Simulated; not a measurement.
## Na3BrO (Pm-3m): V_Br, q = −1

Aim: the structure, spin and electronic states of V_Br in Na3BrO (Pm-3m) with charge −1. The model is a cell of 60 host atoms with 1 Br taken out.

Program: an electronic-structure code. Level of theory: plane-wave PAW DFT, PBEsol and r2SCAN; relaxation and single points of a defect supercell at fixed charge in a uniform background. Results are calculated unless marked as measured.

## (1) Starting point

The cell holds 59 atoms: 36 Na, 11 Br and 12 O. Cell: a = 10.156 Å, b = 12.847 Å, c = 9.084 Å, α = 90.0°, β = 90.0°, γ = 108.4°. It derives from Na3BrO (space group Pm-3m). Nearest the centre at fractional (0.667, 0.667, 0.500): Na51 at 3.21 Å, Na36 at 3.21 Å, Na52 at 3.21 Å, Na24 at 3.21 Å, Na47 at 3.21 Å, Na32 at 3.21 Å, Na33 at 3.21 Å, Na48 at 3.21 Å. The cell carries charge −1.

Screening for the image-charge correction: ε∞ = 3.26, ε0 = 9.40, from a response run on this crystal (DFPT, PBEsol) at that run's own cell.

The cell's shortest repeat is 9.1 Å.

Spin is on, and the cell's moment is fixed at 2 μB.

## (2) Relaxation, PBEsol

Each atom starts 0.05 Å or so off its site in a random direction: a symmetric start keeps its symmetry, and would miss off-centre moves and Jahn–Teller distortions. Forces are taken at one point at (¼, ¼, ¼). The cell holds 1 electron more than the neutral one, with a uniform background that keeps it neutral on the whole. The moment is locked at 2 μB to get this spin state; other moments, where tried, are runs of their own.

Input file qm1_M2.relax/input.yaml:

```yaml
crystal:
  lattice:
    - [9.08406599, 4.54203299, 0.0]
    - [-9.08406599, 9.08406599, 0.0]
    - [0.0, 0.0, 9.08406599]
  atoms:
    - { symbol: Na, position: [0.16666667, 0.16666667, 0.25] }
    - { symbol: Na, position: [0.5, 0.0, 0.25] }
    - { symbol: Na, position: [0.83333333, 0.33333333, 0.25] }
    - { symbol: Na, position: [0.16666667, 0.41666667, 0.25] }
    - { symbol: Na, position: [0.5, 0.25, 0.25] }
    - { symbol: Na, position: [0.83333333, 0.08333333, 0.25] }
    - { symbol: Na, position: [0.0, 0.25, 0.0] }
    - { symbol: Na, position: [0.33333333, 0.08333333, 0.0] }
    - { symbol: Na, position: [0.66666667, 0.41666667, 0.0] }
    - { symbol: Br, position: [0.0, 0.0, 0.0] }
    - { symbol: Br, position: [0.33333333, 0.33333333, 0.0] }
    - { symbol: Br, position: [0.66666667, 0.16666667, 0.0] }
    - { symbol: O, position: [0.0, 0.25, 0.25] }
    - { symbol: O, position: [0.33333333, 0.08333333, 0.25] }
    - { symbol: O, position: [0.66666667, 0.41666667, 0.25] }
    - { symbol: Na, position: [0.16666667, 0.16666667, 0.75] }
    - { symbol: Na, position: [0.5, 0.0, 0.75] }
    - { symbol: Na, position: [0.83333333, 0.33333333, 0.75] }
    - { symbol: Na, position: [0.16666667, 0.41666667, 0.75] }
    - { symbol: Na, position: [0.5, 0.25, 0.75] }
    - { symbol: Na, position: [0.83333333, 0.08333333, 0.75] }
    - { symbol: Na, position: [0.0, 0.25, 0.5] }
    - { symbol: Na, position: [0.33333333, 0.08333333, 0.5] }
    - { symbol: Na, position: [0.66666667, 0.41666667, 0.5] }
    - { symbol: Br, position: [0.0, 0.0, 0.5] }
    - { symbol: Br, position: [0.33333333, 0.33333333, 0.5] }
    - { symbol: Br, position: [0.66666667, 0.16666667, 0.5] }
    - { symbol: O, position: [0.0, 0.25, 0.75] }
    - { symbol: O, position: [0.33333333, 0.08333333, 0.75] }
    - { symbol: O, position: [0.66666667, 0.41666667, 0.75] }
    - { symbol: Na, position: [0.16666667, 0.66666667, 0.25] }
    - { symbol: Na, position: [0.5, 0.5, 0.25] }
    - { symbol: Na, position: [0.83333333, 0.83333333, 0.25] }
    - { symbol: Na, position: [0.16666667, 0.91666667, 0.25] }
    - { symbol: Na, position: [0.5, 0.75, 0.25] }
    - { symbol: Na, position: [0.83333333, 0.58333333, 0.25] }
    - { symbol: Na, position: [0.0, 0.75, 0.0] }
    - { symbol: Na, position: [0.33333333, 0.58333333, 0.0] }
    - { symbol: Na, position: [0.66666667, 0.91666667, 0.0] }
    - { symbol: Br, position: [0.0, 0.5, 0.0] }
    - { symbol: Br, position: [0.33333333, 0.83333333, 0.0] }
    - { symbol: Br, position: [0.66666667, 0.66666667, 0.0] }
    - { symbol: O, position: [0.0, 0.75, 0.25] }
    - { symbol: O, position: [0.33333333, 0.58333333, 0.25] }
    - { symbol: O, position: [0.66666667, 0.91666667, 0.25] }
    - { symbol: Na, position: [0.16666667, 0.66666667, 0.75] }
    - { symbol: Na, position: [0.5, 0.5, 0.75] }
    - { symbol: Na, position: [0.83333333, 0.83333333, 0.75] }
    - { symbol: Na, position: [0.16666667, 0.91666667, 0.75] }
    - { symbol: Na, position: [0.5, 0.75, 0.75] }
    - { symbol: Na, position: [0.83333333, 0.58333333, 0.75] }
    - { symbol: Na, position: [0.0, 0.75, 0.5] }
    - { symbol: Na, position: [0.33333333, 0.58333333, 0.5] }
    - { symbol: Na, position: [0.66666667, 0.91666667, 0.5] }
    - { symbol: Br, position: [0.0, 0.5, 0.5] }
    - { symbol: Br, position: [0.33333333, 0.83333333, 0.5] }
    - { symbol: O, position: [0.0, 0.75, 0.75] }
    - { symbol: O, position: [0.33333333, 0.58333333, 0.75] }
    - { symbol: O, position: [0.66666667, 0.91666667, 0.75] }
  host:
    repeats: [1, 2, 2]
    atoms:
      - { symbol: Na, position: [0.16666667, 0.33333333, 0.5] }
      - { symbol: Na, position: [0.5, 0.0, 0.5] }
      # ... 13 more atoms of the perfect host
total_charge: -1
basis:
  ecutwfc: 420
  xc_grid: 2
hamiltonian:
  xc: pbesol
kpoints:
  mp_grid: { grid: [1, 1, 1], shift: [0.25, 0.25, 0.25] }
magnetization:
  spin_polarized: true
  initial_magnetization: 2
  spin_locking: { lock_magnetization: hard }
scf:
  occupations: { method: fixed }
  max_iter: 80
output:
  forces: true
  charged_corrections:
    epsilon: 3.26
    static_epsilon: 9.4
    defect_position: [0.666667, 0.666667, 0.5]
relax:
  f_tol: 0.02
  max_steps: 80
  random_displacement: { amplitude: 0.05, seed: 3853 }
checkpoint:
  write: "../qm1_M2.relax.run"
  compress: false
  write_wavefunctions: true
  write_every: 100000
```

The run is started by

```
$ dft run input.yaml --threads 4 --pin off --max-ram 7536MiB --backend cpu --events-out ev --progress --plain --runs-dir out
```

Numbers of over 12 decimals in the logs are rounded to 6 here.

Log:

```text
[... repeated set-up lines and file paths are left out, and long positions are rounded to six places ...]
Engine: dft, aarch64-unknown-linux-gnu
Pseudopotentials: kind: paw
Pseudopotential: Na, paw, valence charge 9, recommended cutoff 420 eV (normal), Na.paw
Pseudopotential: Br, paw, valence charge 7, recommended cutoff 420 eV (normal), Br.paw
Pseudopotential: O, paw, valence charge 6, recommended cutoff 420 eV (normal), O.paw
Functional definition: PBEsol
  exchange = pbesol_x
  correlation = pbesol_c
Crystal: 59 atoms, lattice volume = 1124.429 Å³
Basis set: ecut = 420 eV, 22007 PW (Γ), exchange–correlation on 144×180×128 points (8 copies of the dense FFT grid, shifted against one another)
Bands: 297, of which v1, the nominal top of the filled ones, is band 237 counted from 1 (236 counted from 0)
Symmetry: 1 space group operations
k-points: 1
Non-local potential: Na, projectors of the file, l = 0: 3, l = 1: 2, l = 2: 1
Non-local potential: Br, projectors of the file, l = 0: 2, l = 1: 2, l = 2: 2
Non-local potential: O, projectors of the file, l = 0: 2, l = 1: 2, l = 2: 1
PAW form: soft (Blöchl's): semilocal exchange-correlation on the pseudo side does not see the compensation charge
PAW frozen core: Na, regenerated for the run's functional, and the local potential with it (the file was generated under x = pbe(κ = 0.804, μ = 0.219515), c = pbe(β = 0.066725))
PAW frozen core: Br, regenerated for the run's functional, and the local potential with it (the file was generated under x = pbe(κ = 0.804, μ = 0.219515), c = pbe(β = 0.066725))
PAW frozen core: O, regenerated for the run's functional, and the local potential with it (the file was generated under x = pbe(κ = 0.804, μ = 0.219515), c = pbe(β = 0.066725))
PAW one-centre angular grid: Na, 110 points (default); XC on 64 Gauss nodes
PAW one-centre angular grid: Br, 110 points (default); XC on 64 Gauss nodes
PAW one-centre angular grid: O, 110 points (default); XC on 64 Gauss nodes
Initial density: superposition of atomic densities (chi_scale 0.1, normalization cell, long waves kept (reshape's long-wave potential 0.30 eV rms))
Starting moments: Σ|m| = 2 μB on 59 of 59 sites
Initial wavefunctions: pseudopotential atomic-orbital guess
Functional: x = pbesol(κ = 0.804, μ = 0.123457), c = pbesol(β = 0.046)
SCF iter   1: F=—  HF=-90031.413902 eV  |F-HF|=—  |Δ(HF+E_count)|=         —  Δρ=3.71e-2 (↑3.33e-2 ↓3.71e-2)  dr2=6.46e1  dr2_m=1.02e-1  M=2.000 μB ∫|m|=2.004 μB  β_m=0.30  ethr=3.10e-3  ⟨swp⟩=5.0  Hψ=1946  notcnv=0  defer=114
preconditioner: auto → Resta (q_TF=auto, 2.362 Å⁻¹)  ε∞=4.2  [insulator: Δε(μ)=0.219 eV  Ē_g=7.326 eV  n_scr=252 (ndim 8)  ℏωp=13.1 eV  f_vac=0.006  ε∞_Penn≈4.2]
spin=Collinear: Resta preconditioning applied to the charge; magnetization (m = ρ↑ − ρ↓) channel mixes plain (no charge-response kernel on spin).
SCF iter   2: F=—  HF=-90016.399723 eV  |F-HF|=—  |Δ(HF+E_count)|=    1.50e1  Δρ=2.14e-2 (↑1.86e-2 ↓2.14e-2)  dr2=2.75e1  dr2_m=4.96e-2  M=2.000 μB ∫|m|=2.003 μB  β_m=0.51  ethr=3.10e-3  ⟨swp⟩=3.0  Hψ=1120  notcnv=0  defer=112
SCF iter   3: F=—  HF=-90006.239919 eV  |F-HF|=—  |Δ(HF+E_count)|=    1.02e1  Δρ=7.94e-3 (↑7.83e-3 ↓7.94e-3)  dr2=3.44e0  dr2_m=3.16e-3  M=2.000 μB ∫|m|=2.009 μB  β_m=0.57  ethr=3.10e-3  ⟨swp⟩=3.0  Hψ=902  notcnv=0  defer=114
SCF iter   4: F=—  HF=-90005.138569 eV  |F-HF|=—  |Δ(HF+E_count)|=    1.10e0  Δρ=3.44e-3 (↑3.26e-3 ↓3.44e-3)  dr2=1.02e0  dr2_m=3.17e-4  M=2.000 μB ∫|m|=2.013 μB  β_m=0.65  ethr=7.25e-4  ⟨swp⟩=2.0  Hψ=816  notcnv=0  defer=116
SCF iter   5: F=—  HF=-90004.890648 eV  |F-HF|=—  |Δ(HF+E_count)|=   2.48e-1  Δρ=1.14e-3 (↑1.06e-3 ↓1.14e-3)  dr2=5.49e-2  dr2_m=1.61e-4  M=2.000 μB ∫|m|=2.020 μB  β_m=0.82  ethr=2.14e-4  ⟨swp⟩=2.5  Hψ=628  notcnv=0  defer=116
SCF iter   6: F=—  HF=-90004.909467 eV  |F-HF|=—  |Δ(HF+E_count)|=   1.88e-2  Δρ=7.52e-4 (↑7.50e-4 ↓7.52e-4)  dr2=2.33e-2  dr2_m=4.56e-6  M=2.000 μB ∫|m|=2.021 μB  β_m=0.68  ethr=1.16e-5  ⟨swp⟩=2.5  Hψ=826  notcnv=0  defer=116
SCF iter   7: F=—  HF=-90004.906689 eV  |F-HF|=—  |Δ(HF+E_count)|=   2.78e-3  Δρ=2.37e-4 (↑2.35e-4 ↓2.37e-4)  dr2=2.55e-3  dr2_m=2.14e-6  M=2.000 μB ∫|m|=2.021 μB  β_m=0.66  ethr=4.93e-6  ⟨swp⟩=2.0  Hψ=651  notcnv=0  defer=116
SCF iter   8: F=—  HF=-90004.907715 eV  |F-HF|=—  |Δ(HF+E_count)|=   1.03e-3  Δρ=5.78e-5 (↑5.65e-5 ↓5.78e-5)  dr2=1.41e-4  dr2_m=4.58e-7  M=2.000 μB ∫|m|=2.021 μB  β_m=0.76  ethr=5.38e-7  ⟨swp⟩=2.0  Hψ=649  notcnv=0  defer=116
SCF iter   9: F=—  HF=-90004.907895 eV  |F-HF|=—  |Δ(HF+E_count)|=   1.80e-4  Δρ=2.31e-5 (↑2.30e-5 ↓2.31e-5)  dr2=2.50e-5  dr2_m=5.96e-8  M=2.000 μB ∫|m|=2.021 μB  β_m=0.84  ethr=2.97e-8  ⟨swp⟩=2.0  Hψ=648  notcnv=0  defer=116
SCF iter  10: F=—  HF=-90004.907918 eV  |F-HF|=—  |Δ(HF+E_count)|=   2.29e-5  Δρ=2.73e-5 (↑2.72e-5 ↓2.73e-5)  dr2=3.06e-5  dr2_m=3.77e-9  M=2.000 μB ∫|m|=2.021 μB  β_m=0.63  ethr=2.11e-9  ⟨swp⟩=4.0  Hψ=1336  notcnv=0
SCF iter  11: F=-90004.907913 eV  HF=-90004.907913 eV  |F-HF|=3.66e-7  |Δ(HF+E_count)|=   4.86e-6  Δρ=3.14e-6 (↑3.11e-6 ↓3.14e-6)  dr2=4.26e-7  dr2_m=3.58e-9  M=2.000 μB ∫|m|=2.021 μB  ethr=2.11e-9  ⟨swp⟩=2.0  Hψ=1268  notcnv=0
SCF 1 converged in 11 iterations: F = -90004.907913 eV  dr2 = 4.26e-7
  greatest PAW one-centre occupation: 0.999 electrons in one spin orbital (limit 2), on the Na atom at site 23 (counted from 0), in its partial waves of l = 0
relax step   1: F+E_penalty+E_count = -90004.90791331 eV  Δ(F+E_penalty+E_count) = +0.000e0 eV  max|allowed force component| = 4.127e-1 eV/Å  Δτ_max = 0.0000 Å  (11 SCF iters, dr2 threshold 1.00e-5 eV, accepted)
[... the SCF cycles and remarks between the steps are left out from here to the last step ...]
relax step   2: F+E_penalty+E_count = -90005.10490239 eV  Δ(F+E_penalty+E_count) = -1.970e-1 eV  max|allowed force component| = 2.431e-1 eV/Å  Δτ_max = 0.0654 Å  (7 SCF iters, dr2 threshold 1.06e-5 eV, accepted)
relax step   3: F+E_penalty+E_count = -90005.19269285 eV  Δ(F+E_penalty+E_count) = -8.779e-2 eV  max|allowed force component| = 2.344e-2 eV/Å  Δτ_max = 0.0468 Å  (7 SCF iters, dr2 threshold 3.69e-6 eV, accepted)
SCF iter   1: F=—  HF=-90005.193486 eV  |F-HF|=—  |Δ(HF+E_count)|=         —  Δρ=1.91e-4 (↑1.68e-4 ↓1.91e-4)  dr2=1.43e-3  dr2_m=6.25e-6  M=2.000 μB ∫|m|=2.022 μB  β_m=0.30  ethr=2.30e-6  ⟨swp⟩=5.0  Hψ=988  notcnv=0  defer=116
SCF iter   2: F=—  HF=-90005.193236 eV  |F-HF|=—  |Δ(HF+E_count)|=   2.50e-4  Δρ=1.34e-4 (↑1.17e-4 ↓1.34e-4)  dr2=6.67e-4  dr2_m=2.91e-6  M=2.000 μB ∫|m|=2.022 μB  β_m=0.61  ethr=3.02e-7  ⟨swp⟩=1.0  Hψ=636  notcnv=0  defer=116
SCF iter   3: F=—  HF=-90005.193011 eV  |F-HF|=—  |Δ(HF+E_count)|=   2.25e-4  Δρ=4.57e-5 (↑4.43e-5 ↓4.57e-5)  dr2=9.05e-5  dr2_m=6.26e-8  M=2.000 μB ∫|m|=2.022 μB  β_m=0.52  ethr=1.41e-7  ⟨swp⟩=2.5  Hψ=877  notcnv=0  defer=111
SCF iter   4: F=—  HF=-90005.193756 eV  |F-HF|=—  |Δ(HF+E_count)|=   7.46e-4  Δρ=1.02e-5 (↑9.65e-6 ↓1.02e-5)  dr2=5.86e-6  dr2_m=2.70e-8  M=2.000 μB ∫|m|=2.022 μB  β_m=0.67  ethr=1.91e-8  ⟨swp⟩=2.0  Hψ=647  notcnv=0  defer=111
SCF iter   5: F=—  HF=-90005.193756 eV  |F-HF|=—  |Δ(HF+E_count)|=   5.32e-7  Δρ=2.70e-6 (↑2.55e-6 ↓2.70e-6)  dr2=5.37e-7  dr2_m=2.48e-9  M=2.000 μB ∫|m|=2.022 μB  β_m=0.78  ethr=1.24e-9  ⟨swp⟩=2.0  Hψ=637  notcnv=0  defer=111
SCF iter   6: F=—  HF=-90005.193756 eV  |F-HF|=—  |Δ(HF+E_count)|=   2.10e-8  Δρ=1.50e-6 (↑1.49e-6 ↓1.50e-6)  dr2=1.02e-7  dr2_m=2.04e-10  M=2.000 μB ∫|m|=2.022 μB  β_m=0.74  ethr=2.11e-11  ⟨swp⟩=4.0  Hψ=1565  notcnv=0
SCF iter   7: F=-90005.193756 eV  HF=-90005.193756 eV  |F-HF|=2.97e-8  |Δ(HF+E_count)|=  1.16e-10  Δρ=1.02e-6 (↑9.89e-7 ↓1.02e-6)  dr2=4.39e-8  dr2_m=4.08e-11  M=2.000 μB ∫|m|=2.022 μB  ethr=2.11e-11  ⟨swp⟩=3.0  Hψ=1234  notcnv=0
SCF 4 converged in 7 iterations: F = -90005.193756 eV  dr2 = 4.39e-8
relax step   4: F+E_penalty+E_count = -90005.19375563 eV  Δ(F+E_penalty+E_count) = -1.063e-3 eV  max|allowed force component| = 6.044e-3 eV/Å  Δτ_max = 0.0084 Å  (7 SCF iters, accepted)
NSCF: frozen V_eff on 1 k-points
the band table was solved once a step of the walk had ended and its energy, with any forces and stress, was formed, with the checks that follow a solve (2580 applications of the Hamiltonian). They found nothing against the state; [...]
SCF converged after 7 iterations
Stability checked in part: among states of this total moment the steps that led to this state did not find it unstable. No probe was made; neither looks for a lower state of another moment (fixed_total_moment; see scf.lower_state_search)
Magnetization: 2.0000 μB (238.0000 up, 236.0000 down)
Absolute magnetization: 2.0243 μB (∫|ρ↑−ρ↓|, with the PAW one-centre terms)
Spin contamination: 0.0032 ħ² per cell (⟨S²⟩ above its minimum at these occupations)
Per-site moments (μB) at R_I (Å): [(0.00443805, 0.938623), (0.00247457, 0.933968), (0.00316541, 0.934248), [... 56 left out ...]
Free energy (F): -90005.193756 eV
Harris-Foulkes:  -90005.193756 eV  (|F-HF|=2.97e-8)
Internal energy: -90005.193756 eV  (E = F + TS)
E sigma→0 (E₀):  -90005.193756 eV
Fermi energy:    5.896301 (↑ 6.085956, ↓ 3.213453) eV
--- Per-component energies (eV) ---
  E_band       = -7673.420877
  E_kinetic    = 7937.757596
  E_local      = -54489.377434  (includes V_loc(G=0)·N_el)
  E_nonlocal   = 5538.781941
  E_hartree    = 19688.825503
  E_xc         = -5164.817497
  E_vxc        = -4093.254578  (∫ρ·V_xc dr)
  E_paw        = -35174.856301  (= ΣΔE_a)
  E_vpaw       = -1945.013524  (= ΣTr[D̂ρ^β])
  E_aug_tail   = 0.028455  (compensation charges beyond the density's cutoff)
  E_ewald      = -28344.943423
  E_core_change = 3.407404  (= ΣΔE_core)
  E_smearing   = -0.000000  (= −TS)
  E_closure    = -0.000000  (closes the sum)
  E_deformation_potential = -11.165164  (in the stress; not in F)
  Σ components = -90005.193756   (vs F -90005.193756, Δ=0.00e0)
--- Forces (eV/Å), atoms counted from 1 ---
  atom   1  Na     0.00309077     0.00104870     0.00042621
  atom   2  Na     0.00312075    -0.00145299     0.00131241
  [... 21 atoms left out ...]
  atom  24  Na     0.00160775    -0.00604484     0.00068646
  [... 7 atoms left out ...]
  atom  32  Na    -0.00163668    -0.00104612    -0.00275531
  atom  33  Na     0.00043945    -0.00150208    -0.00017409
  [... 1 atom left out ...]
  atom  35  Na    -0.00204212     0.00375933    -0.00079445
  atom  36  Na    -0.00519700     0.00118882     0.00061367
  [... 10 atoms left out ...]
  atom  47  Na     0.00106679    -0.00233205     0.00106973
  atom  48  Na     0.00067606     0.00017148     0.00139084
  [... 2 atoms left out ...]
  atom  51  Na    -0.00348989     0.00045955    -0.00121674
  atom  52  Na     0.00232888    -0.00013554     0.00083916
  [... 1 atom left out ...]
  atom  54  Na    -0.00196889     0.00111829    -0.00146820
  [... 5 atoms left out ...]
  max |Σ_I F_I| component: 6.25e-5 eV/Å
--- Charged-cell corrections in eV (Makov–Payne, q = -1.000 e, ε = 9.400) ---
  F (periodic)     = -90005.193756  (uncorrected; the corrections below are reported, never added to it)
  E_corr1          = +0.204511  (monopole, q²α_M/2εL)
  F Makov-Payne    = -90004.989244  (F + E_corr1; no measured alignment; for a localised charge, not one spread in a band: unchecked)
  no potential alignment in this run, which stands beside a crystal: run the host's input off dft write-host-input, and read the two finished runs by dft place-levels (neither reads a slab, a wire or a sheet, whose cell leaves a vacuum)
--- Band table (eV) ---
  k-point 0 ↑: bands = ["-46.6660", "-46.6639", "-46.6621", "-46.6598", [... 289 left out ...] "10.9007", "10.9383", "10.9865", "10.9988"]
  k-point 0 ↓: bands = ["-46.6640", "-46.6620", "-46.6599", "-46.6577", [... 289 left out ...] "10.9743", "11.0050", "11.0501", "11.0725"]
--- Relaxed structure (4 steps of the walk, 4 accepted, 0 SCFs on fresh bases) ---
  F+E_penalty+E_count = -90005.19375563 eV   max|allowed force component| = 6.044e-3 eV/Å
  atoms:
    - { symbol: Na, position: [0.166803, 0.166657, 0.250238] }
    - { symbol: Na, position: [0.500338, 0.000373, 0.250253] }
    [... 21 atoms left out ...]
    - { symbol: Na, position: [0.666164, 0.416491, 0.499548] }
    [... 7 atoms left out ...]
    - { symbol: Na, position: [0.499581, 0.499399, 0.250989] }
    - { symbol: Na, position: [0.834022, 0.834008, 0.251001] }
    [... 1 atom left out ...]
    - { symbol: Na, position: [0.499738, 0.749859, 0.248928] }
    - { symbol: Na, position: [0.833737, 0.583084, 0.248888] }
    [... 10 atoms left out ...]
    - { symbol: Na, position: [0.499674, 0.499389, 0.748183] }
    - { symbol: Na, position: [0.833871, 0.833694, 0.748935] }
    [... 2 atoms left out ...]
    - { symbol: Na, position: [0.834196, 0.583131, 0.750801] }
    - { symbol: Na, position: [-6.932399198211758e-5, 0.750939, 0.500071] }
    [... 1 atom left out ...]
    - { symbol: Na, position: [0.667835, 0.916864, 0.500094] }
    [... 5 atoms left out ...]
```

The job ended after 2.2 min (4 threads of Arm Neoverse V1, shared host; peak memory 3.5 GiB; 8.5 min of CPU time).

The steps of the relaxation:

```csv
step,energy less that of the first step (eV),largest force component (eV/Å)
1,0.0000,0.4127
2,-0.1970,0.2431
3,-0.2848,0.0234
4,-0.2858,0.0060
```

The atoms that moved most (Å, from the sites as typed, ahead of the random displacement, the mean shift of all atoms taken out):

```csv
atom,dx,dy,dz,length
Br40,-0.017,0.020,-0.006,0.027
Br41,0.015,-0.020,0.006,0.026
Br11,-0.005,0.024,-0.009,0.026
Br10,0.005,-0.023,0.007,0.025
Br56,-0.010,-0.020,-0.003,0.022
Br55,0.009,0.019,0.001,0.020
Na47,0.001,-0.007,-0.015,0.017
Na23,-0.016,0.000,0.001,0.016
```

The largest force component ends at 0.0060 eV/Å, within the tolerance of 0.02 eV/Å. The energy fell by 0.29 eV, counted from the randomly displaced start.

Neighbours of the ideal centre at the end:

```csv
atom,distance (Å)
Na47,3.205
Na53,3.209
Na48,3.209
Na54,3.210
Na32,3.211
Na52,3.211
Na33,3.212
Na24,3.212
Na50,3.219
Na35,3.219
Na36,3.223
Na51,3.224
```

(Part 1 of 2 ends here.)

[Logs are printed without paths, hosts, clocks, repeated set-up lines and the standing remarks that a program may print on its own settings, such as how far it seeks lower states.]

[Hosts, paths, dates, database ids (printed as entryN), source tags and the programs' standing remarks are cut or masked in the printed files.]

[A defect's name tells the site on which it was built; relaxed atoms can leave that site.]

[For some hosts the program warned that the k-mesh of the response run may be too coarse for force constants and the static dielectric constant; such warnings are not shown here.]
